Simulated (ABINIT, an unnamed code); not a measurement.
# KTaO3 (Pm-3m): response to strain, field and displacements, part 3 of 4

Wanted: the second derivatives of the energy of KTaO3 (Pm-3m) by strain, field and displacement.

ABINIT 10.8.3; DFT LDA, scalar-relativistic, plane waves, PseudoDojo norm-conserving pseudopotentials.

So far, mean static dielectric tensor (ions relaxed, fixed cell): step 7 (modes with the sum rule) 148.

### 8. A second program

The same cell, potentials and cutoff go through another code, on another k mesh. Its k mesh is centred on Γ.

This step: DFT LDA, scalar-relativistic, plane waves, PseudoDojo norm-conserving pseudopotentials (unnamed code).

input.yaml reads:

```yaml
crystal:
  lattice:
    - [3.9387513968, 0.0, 0.0]
    - [0.0, 3.9387513968, 0.0]
    - [0.0, 0.0, 3.9387513968]
  atoms:
    - { symbol: K, position: [0.5, 0.5, 0.5] }
    - { symbol: Ta, position: [0.0, 0.0, 0.0] }
    - { symbol: O, position: [0.5, 0.0, 0.0] }
    - { symbol: O, position: [0.0, 0.5, 0.0] }
    - { symbol: O, position: [0.0, 0.0, 0.5] }
kpoints:
  mp_grid: { grid: [6, 6, 6] }
hamiltonian:
  xc: lda
  pseudopotentials: { kind: nc, accuracy: standard }
scf:
  occupations: { method: fixed }
output:
  eigenvalues: true
basis:
  ecutwfc: 1197.301
phonons:
  method: dfpt
  dielectric: true
  rigid_motions: translations
```

The run is started by

```
> dft run input.yaml --threads 16 --pin off --max-ram 32768MiB --backend cpu --events-out ev --progress --plain --runs-dir out
```

What it wrote:

```text
Engine: dft, aarch64-unknown-linux-gnu
Pseudopotentials: kind: nc
Pseudopotential: K, nc, valence charge 9, recommended cutoff 979.609905 eV (normal), K.nc.paw (PseudoDojo's, or run here from an input of PseudoDojo's; its table is named by hamiltonian.pseudopotentials.accuracy)
Pseudopotential: Ta, nc, valence charge 13, recommended cutoff 789.130201 eV (normal), Ta.nc.paw (PseudoDojo's, or run here from an input of PseudoDojo's; its table is named by hamiltonian.pseudopotentials.accuracy)
Pseudopotential: O, nc, valence charge 6, recommended cutoff 1142.878222 eV (normal), O.nc.paw (PseudoDojo's, or run here from an input of PseudoDojo's; its table is named by hamiltonian.pseudopotentials.accuracy)
Functional definition: SPW92
  exchange = slater_x
  correlation = pw_c
Crystal: 5 atoms, lattice volume = 61.105 Å³
Basis set: ecut = 1197.301 eV, 5743 PW (Γ), exchange–correlation on 90×90×90 points (8 copies of the dense FFT grid, shifted against one another)
Bands: 25, of which v1, the nominal top of the filled ones, is band 20 counted from 1 (19 counted from 0)
Symmetry: 48 space group operations
k-points: 80 of 216 (irreducible under 2 space group operations, time reversal used)
Non-local potential: K, projectors of the file, l = 0: 2, l = 1: 2, l = 2: 2
Non-local potential: Ta, projectors of the file, l = 0: 2, l = 1: 2, l = 2: 2, l = 3: 2
Non-local potential: O, projectors of the file, l = 0: 2, l = 1: 2, l = 2: 1
Initial density: superposition of atomic densities (chi_scale 0.1, normalization cell, long waves kept (reshape's long-wave potential 0.00 eV rms))
Initial wavefunctions: pseudopotential atomic-orbital guess
Functional: x = slater, c = lda
SCF iter   1: F=—  HF=-3943.470243 eV  |F-HF|=—  |Δ(HF+E_count)|=         —  Δρ=5.93e-2  dr2=2.01e0  ethr=3.10e-3  ⟨swp⟩=5.9  Hψ=9185  notcnv=0  defer=179
preconditioner: auto → Resta (q_TF=auto, 2.542 Å⁻¹)  ε∞=4.4  [insulator: Δε(μ)=2.744 eV  Ē_g=14.008 eV  n_scr=18 (ndim 8)  ℏωp=26.0 eV  f_vac=0.000  ε∞_Penn≈4.4]
SCF iter   2: F=—  HF=-3942.852014 eV  |F-HF|=—  |Δ(HF+E_count)|=   6.18e-1  Δρ=3.17e-2  dr2=5.09e-1  ethr=3.10e-3  ⟨swp⟩=2.9  Hψ=3960  notcnv=0  defer=199
SCF iter   3: F=—  HF=-3942.668473 eV  |F-HF|=—  |Δ(HF+E_count)|=   1.84e-1  Δρ=1.50e-2  dr2=1.19e-1  ethr=1.27e-3  ⟨swp⟩=2.7  Hψ=3542  notcnv=0  defer=224
SCF iter   4: F=—  HF=-3942.640086 eV  |F-HF|=—  |Δ(HF+E_count)|=   2.84e-2  Δρ=3.96e-3  dr2=6.42e-3  ethr=2.96e-4  ⟨swp⟩=3.1  Hψ=3589  notcnv=0  defer=228
SCF iter   5: F=—  HF=-3942.638507 eV  |F-HF|=—  |Δ(HF+E_count)|=   1.58e-3  Δρ=7.55e-4  dr2=2.36e-4  ethr=1.61e-5  ⟨swp⟩=2.5  Hψ=3884  notcnv=0  defer=229
SCF iter   6: F=—  HF=-3942.638454 eV  |F-HF|=—  |Δ(HF+E_count)|=   5.39e-5  Δρ=1.71e-4  dr2=1.24e-5  ethr=5.90e-7  ⟨swp⟩=2.1  Hψ=3306  notcnv=0  defer=223
SCF iter   7: F=—  HF=-3942.638452 eV  |F-HF|=—  |Δ(HF+E_count)|=   1.33e-6  Δρ=3.19e-5  dr2=2.85e-7  ethr=3.10e-8  ⟨swp⟩=2.0  Hψ=3564  notcnv=0  defer=221
SCF iter   8: F=—  HF=-3942.638398 eV  |F-HF|=—  |Δ(HF+E_count)|=   5.42e-5  Δρ=3.10e-6  dr2=3.49e-9  ethr=7.13e-10  ⟨swp⟩=2.0  Hψ=3538  notcnv=0  defer=207
SCF iter   9: F=-3942.638398 eV  HF=-3942.638398 eV  |F-HF|=3.59e-11  |Δ(HF+E_count)|=   1.36e-9  Δρ=4.12e-7  dr2=8.40e-11  ethr=1.00e-12  ⟨swp⟩=17.7  Hψ=20704  notcnv=0
SCF 1 converged in 9 iterations: F = -3942.638398 eV  dr2 = 8.40e-11
DFPT response loops at Γ: preconditioner auto → none (the input reference at scf.mixing.eps_inf says where Resta's filter doesn't serve); β = 0.50; Broyden in place of MSR1
── the response to a field inside a basis, on 8×8×8 k-points: an SCF that follows is theirs, and a resumed run solves both again ──
Bands: 21, of which v1, the nominal top of the filled ones, is band 20 counted from 1 (19 counted from 0)
k-points: 20 of 512
Initial density: handed on by an earlier stage of this run
Initial wavefunctions: pseudopotential atomic-orbital guess (no wavefunctions were taken with the density)
Eigensolver: Dense (20 Hₖ)
SCF iter   1: F=—  HF=-3942.628553 eV  |F-HF|=—  |Δ(HF+E_count)|=         —  Δρ=1.66e-4  dr2=3.51e-6  ethr=1.00e-1
preconditioner: auto → Resta (q_TF=auto, 2.542 Å⁻¹)  ε∞=5.8  [insulator: Δε(μ)=2.455 eV  Ē_g=12.315 eV  n_scr=18 (ndim 8)  ℏωp=26.9 eV  f_vac=0.007  ε∞_Penn≈5.8]
SCF iter   2: F=—  HF=-3942.628553 eV  |F-HF|=—  |Δ(HF+E_count)|=   7.05e-7  Δρ=8.45e-5  dr2=5.23e-7  ethr=8.77e-9
SCF iter   3: F=—  HF=-3942.628554 eV  |F-HF|=—  |Δ(HF+E_count)|=   3.65e-7  Δρ=3.11e-5  dr2=1.01e-7  ethr=1.31e-9
SCF iter   4: F=-3942.628554 eV  HF=-3942.628554 eV  |F-HF|=2.07e-10  |Δ(HF+E_count)|=   5.30e-8  Δρ=1.59e-6  dr2=4.54e-10  ethr=2.53e-10
SCF 1 converged in 4 iterations: F = -3942.628554 eV  dr2 = 4.54e-10
DFPT response loops at Γ: mixed as the last ones told, above
WARN: field response: ε∞ stands inside a basis, on 8×8×8 points; the force constants stand on the 6×6×6 k-mesh, whose period is 13.67 times the interband length at k = (0.0000, 0.0000, 0.0000), direct gap 2.789 eV, under 14: take them and everything formed from them as unconverged, and compare with a denser kpoints.mp_grid
SCF converged after 9 iterations
Free energy (F): -3942.638398 eV
Harris-Foulkes:  -3942.638398 eV  (|F-HF|=3.59e-11)
Internal energy: -3942.638398 eV  (E = F + TS)
E sigma→0 (E₀):  -3942.638398 eV
Fermi energy:    8.895899 eV
--- Per-component energies (eV) ---
  E_band       = -243.709334
  E_kinetic    = 1652.978554
  E_local      = -2604.931855  (includes V_loc(G=0)·N_el)
  E_nonlocal   = 19.443827
  E_hartree    = 755.192825
  E_xc         = -908.492580
  E_vxc        = -821.585707  (∫ρ·V_xc dr)
  E_ewald      = -2856.829169
  E_smearing   = -0.000000  (= −TS)
  E_closure    = 0.000000  (closes the sum)
  Σ components = -3942.638398   (vs F -3942.638398, Δ=0.00e0)
--- Band table (eV; the first three rows and the last of 80) ---
  k-point 0: bands = [... 16 lower, 7.7683, 8.2728, 8.2728, 8.2728, 11.0613, 11.0613, 11.0613, 15.6114, ... 1 higher]
  k-point 1: bands = [... 16 lower, 7.5605, 7.6289, 8.1540, 8.1540, 11.1053, 11.9133, 11.9133, 16.0883, ... 1 higher]
  k-point 2: bands = [... 16 lower, 6.8783, 7.3698, 8.0653, 8.0653, 11.1967, 13.3829, 13.3829, 16.1949, ... 1 higher]
  k-point 79: bands = [... 16 lower, 4.8684, 8.8959, 8.8959, 8.8959, 15.6823, 15.6823, 15.6823, 17.7632, ... 1 higher]
--- Phonons (Γ-DFPT): 4 representative perturbations + reference, on 80 of 216 k-points (Σ response iterations 13) ---
  k mesh reduced under 2 symmetry operations, with k and −k counted as one. Each operation leaves every solved perturbation unchanged. A smaller set is not considered because the run solves the response to a homogeneous field
  ASR residual: 7.693e-4 → 0.000e0 eV/Å²; symmetrization residual: 4.727e-6 eV/Å²
  ASR residual per site (eV/Å²): 3.77e-5 7.69e-4 1.99e-4 1.99e-4 1.99e-4
  Γ frequencies (cm⁻¹): 0.00 0.00 0.00 91.40 91.40 91.40 184.36 184.36 184.36 249.05 249.05 249.05 555.30 555.30 555.30
  ε∞ (high-frequency dielectric tensor):
        5.371699    -0.000000     0.000000
       -0.000000     5.371699     0.000000
        0.000000     0.000000     5.371699
  ε⁰ (static dielectric tensor: ions relaxed, cell fixed):
      202.577065    -0.000000    -0.000000
       -0.000000   202.577065    -0.000000
       -0.000000    -0.000000   202.577065
  ε⁰ − ε∞ (ionic part):
      197.205366    -0.000000    -0.000000
       -0.000000   197.205366    -0.000000
       -0.000000    -0.000000   197.205366
  softest optical mode at Γ: 91.40 cm⁻¹; the repairs (sum rule, projections) moved no ω² at Γ by more than (2.14 cm⁻¹)²
  Born effective charges Z* (e; rows j = field, columns β = displacement):
    site 0:
         1.15372    0.00000    0.00000
        -0.00000    1.15372    0.00000
         0.00000    0.00000    1.15372
    site 1:
         8.66047    0.00000    0.00000
         0.00000    8.66047    0.00000
         0.00000    0.00000    8.66047
    site 2:
        -6.43894   -0.00000   -0.00000
        -0.00000   -1.68762    0.00000
         0.00000   -0.00000   -1.68762
    site 3:
        -1.68762    0.00000    0.00000
         0.00000   -6.43894   -0.00000
         0.00000    0.00000   -1.68762
    site 4:
        -1.68762    0.00000    0.00000
        -0.00000   -1.68762    0.00000
        -0.00000    0.00000   -6.43894
  Z* charge neutrality: 1.863e-3 e pre-enforcement
  solved inside a basis spanned on kpoints, on 8×8×8 k-points, its susceptibility summed on 10×10×10: ε∞ is read to err by 1.6e-2, Z* by 4.0e-2 e (field_mesh: kpoints solves on kpoints); Z* is corrected for what the basis lacks
  optical modes at Γ without the LO–TO term, one row a degenerate level:
      ω (cm⁻¹)  modes    IR ((D/Å)²/amu)
         91.40      3           135.3394
        184.36      3            16.2070
        249.05      3             0.0000
        555.30      3            83.4980
  optical modes at Γ + LO–TO along q̂ = [1.0000, 0.0000, 0.0000]:
      ω (cm⁻¹)  modes    IR ((D/Å)²/amu)
         91.40      2            90.2262
        175.77      1             0.0362
        184.36      2            10.8047
        249.05      3             0.0000
        399.60      1             6.6321
        555.30      2            55.6653
        818.06      1            71.6798
  optical modes at Γ + LO–TO along q̂ = [0.0000, 1.0000, 0.0000]:
      ω (cm⁻¹)  modes    IR ((D/Å)²/amu)
         91.40      2            90.2262
        175.77      1             0.0362
        184.36      2            10.8047
        249.05      3             0.0000
        399.60      1             6.6321
        555.30      2            55.6653
        818.06      1            71.6798
  optical modes at Γ + LO–TO along q̂ = [0.0000, 0.0000, 1.0000]:
      ω (cm⁻¹)  modes    IR ((D/Å)²/amu)
         91.40      2            90.2262
        175.77      1             0.0362
        184.36      2            10.8047
        249.05      3             0.0000
        399.60      1             6.6321
        555.30      2            55.6653
        818.06      1            71.6798
```

Run time: 25 s. Hardware: 16 threads of Arm Neoverse V2, shared host; peak memory 2.7 GiB.

This step gave:

```
gap on the k-mesh                                : 2.165 eV
sum-rule residual before enforcement             : 7.69e-4 eV/Å²
miss of the charge sum rule                      : 0.001863 e
estimated error of the dielectric tensor         : 0.01581
estimated error of the Born charges              : 0.03981 e
highest optical zone-centre mode (no LO-TO term) : 555.3 cm⁻¹
lowest optical zone-centre mode                  : 91.4 cm⁻¹
mean high-frequency dielectric constant          : 5.372
largest Born charge in size (third of the trace) : 8.661 e
mean static dielectric constant                  : 202.6
```

Transverse modes. Infrared lines, with heights relative to the strongest:

| position (cm⁻¹) | label | IR intensity ((D/Å)²/amu), degenerate modes summed, relative |
| --- | --- | --- |
| 91 | T1u | 100 |
| 184 | T1u | 12 |
| 249 | T2u | 0.0 |
| 555 | T1u | 62 |

The log warns that the force constants on this k mesh are to be taken as unconverged.

### 9. The two compared: ABINIT PseudoDojo and the unnamed code, PseudoDojo

Worked out from the results:

| Property | Result |
| --- | --- |
| root-mean-square difference | 8.24 cm⁻¹ |
| largest difference | 15.8 cm⁻¹ |

Optical modes, paired by symmetry label. Frequencies side by side, by row:

| q (reciprocal lattice) | mode | ABINIT PseudoDojo (cm⁻¹) | unnamed code, PseudoDojo (cm⁻¹) |
| --- | --- | --- | --- |
| 0 0 0 | 4 | 107.2 | 91.4 |
| 0 0 0 | 5 | 107.2 | 91.4 |
| 0 0 0 | 6 | 107.2 | 91.4 |
| 0 0 0 | 7 | 184.9 | 184.4 |
| 0 0 0 | 8 | 184.9 | 184.4 |
| 0 0 0 | 9 | 184.9 | 184.4 |
| 0 0 0 | 10 | 253.7 | 249.1 |
| 0 0 0 | 11 | 253.7 | 249.1 |
| 0 0 0 | 12 | 253.7 | 249.1 |
| 0 0 0 | 13 | 555.7 | 555.3 |
| 0 0 0 | 14 | 555.7 | 555.3 |
| 0 0 0 | 15 | 555.7 | 555.3 |

The two runs side by side. Further quantities:

| quantity | ABINIT PseudoDojo | unnamed code, PseudoDojo |
| --- | --- | --- |
| mean ε∞ | 5.336 | 5.372 |
| largest Born charge in size (e; the first before, the second after the charge sum rule) | 8.629 | 8.661 |
| summed IR intensity ((D/Å)²/amu) | 232.9 | 235 |

At the zone centre the largest difference (acoustic modes at Γ apart) is 3 % of the highest mode, but 15 % of the mode at 107 cm⁻¹ on which it sits.

(Part 3 of 4 ends here.)

[Host names and launcher messages were left out of these logs when they were recorded.]

[Logs are printed without paths, hosts, clocks, repeated set-up lines and the standing remarks that a program may print on its own settings, such as how far it seeks lower states.]

[Hosts, paths, dates, database ids (printed as entryN), source tags and the programs' standing remarks are cut or masked in the printed files.]
